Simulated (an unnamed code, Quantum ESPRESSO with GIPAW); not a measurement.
# From a field gradient to a quadrupolar line: 17O in YOF

A plane-wave PAW calculation (PBEsol, the unnamed code) gives this electric field gradient, in 10²¹ V/m² and Cartesian axes, at one O site of YOF (atom 5; bound to Y4; site symmetry 3m):

```
      0.2841        0.0000        0.0000
      0.0000        0.2841        0.0000
      0.0000        0.0000       -0.5683
```

17O has spin 5/2, Q = -0.02558 barn and |γ|/2π = 5.7742 MHz/T. The cell is the R-3m form of a database entry, atoms and cell relaxed, static and at 0 K. 

**Task.** Find C_Q, η_Q and ν_Q, and the shift and width of the central transition under fast MAS at 14.1 T and 20 T.

1. The tensor is symmetric and traceless. Its eigenvalues, ordered by size, are V_xx = 0.2841, V_yy = 0.2841 and V_zz = -0.5683.

2. η_Q = (V_xx − V_yy)/V_zz = 0.000.

3. C_Q = eQV_zz/h. One unit of 10²¹ V/m² with one barn gives 24.18 MHz, so C_Q = 24.18 × −0.02558 × −0.5683 = 0.352 MHz. A spectrum shows its size, not its sign.

4. ν_Q = 3C_Q/[2I(2I−1)] = 0.053 MHz in size, and P_Q = |C_Q|√(1 + η²/3) = 0.352 MHz.

5. The resonances lie at ν0 = 81.42 and 115.48 MHz, so ν_Q/ν0 is 0.001 at most and second order holds. The centre of gravity moves by δ_Q = −(3/40)(P_Q/ν0)² F × 10⁶ ppm, with F = [I(I+1) − 3/4]/[I²(2I−1)²] = 0.08: -0.112 ppm at 14.1 T and -0.0556 ppm at 20 T.

6. Summing the second-order term over orientations gives a full width of 0.240 ppm (0.020 kHz) and 0.119 ppm (0.014 kHz). In ppm both fall as 1/B²: (14.1/20)² = 0.497. The spinning rate must pass the static width for this shape to show cleanly.

Measured cost: 2 s on 4 threads of Arm Neoverse N1, shared host (unnamed code, SCF and fields at the nuclei, PBEsol, YOF, 6 atoms, k-mesh 5×5×5, cutoff 420 eV).

[Banner, clock, file and message-heading lines were taken out of the pw.x and gipaw.x logs.]

[Logs are printed without paths, hosts, clocks, repeated set-up lines and the standing remarks that a program may print on its own settings, such as how far it seeks lower states.]

[Hosts, paths, dates, database ids (printed as entryN), source tags and the programs' standing remarks are cut or masked in the printed files.]

[This study's Quantum ESPRESSO runs used a patched development version (8.0dev).]
